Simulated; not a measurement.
Related calculations, starting from SnO2 (Cassiterite).

```xyz
6
Lattice="4.7380 0.0000 0.0000 0.0000 4.7380 0.0000 0.0000 0.0000 3.1865" Properties=species:S:1:pos:R:3 pbc="T T T"
Sn    0.0000    0.0000    0.0000
Sn    2.3690    2.3690    1.5933
O     1.4550    1.4550    0.0000
O     0.9140    3.8240    1.5933
O     3.2830    3.2830    0.0000
O     3.8240    0.9140    1.5933
```

The cell and positions come from the Crystallography Open Database and are kept as given unless a step says otherwise.

G0W0 on PBE, 4×4×6 mesh, hard PAW files, bands and screening cutoff raised together. Program: an electronic-structure code.

```csv
run,1000 / bands,G0W0 gap (eV)
"1237 bands, 380 eV",0.8084,3.038
"459 bands, 190 eV",2.179,2.937
"221 bands, 110 eV",4.525,2.800
```

Fit the values against 1000 / bands by a straight line and predict the withheld run, 754 bands, 270 eV (1000 / bands = 1.326). How good is the prediction?

Least squares: the means are x = 2.504 and y = 2.925 eV; Σ(x − x̄)(y − ȳ) = -0.4478 and Σ(x − x̄)² = 7.065, so the slope is -0.06338.

G0W0: 3.084 −0.0634 x eV, with an r.m.s. residual of 0.006 eV. It predicts 3.000 eV; the run gave 2.989 eV, a miss of −0.011 eV, 5 % of the range of the series. The prediction is good.

With all rows in place the slope between neighbours lies between -0.09389 and -0.05847, so the series is no line and its intercept is not to be trusted; the two rows nearest to it give 3.114 eV.

Limits: not at the basis limit; no spin-orbit coupling.

Wall times in the study that this comes from, which may hold more runs than are used here (G0W0, PBE, SnO2, 6 atoms, k-mesh 4×4×6, cutoff 930 eV, contour deformation), all on 1 × NVIDIA H100 80GB HBM3 (shared by up to 3 runs) with 4 threads of AMD EPYC 7R13 (Zen 3), shared host:

| empty bands | screening cutoff | wall time |
| --- | --- | --- |
| 187 | 110 eV | 20 s |
| 425 | 190 eV | 49 s |
| 720 | 270 eV | 1.8 min |
| 1203 | 380 eV | 3.6 min |

[Paths, hosts, dates, memory and timing lines, banners, echoed tables and standing remarks are left out of the program output.]

[Logs are printed without paths, hosts, clocks, repeated set-up lines and the standing remarks that a program may print on its own settings, such as how far it seeks lower states.]

[Runs of the session that timed out or met a known fault of the program may be left out.]

[Cells called generated may have been cut or substituted from an entry of the Crystallography Open Database or the Materials Project.]

[Hosts, paths, dates, database ids (printed as entryN), source tags and the programs' standing remarks are cut or masked in the printed files.]
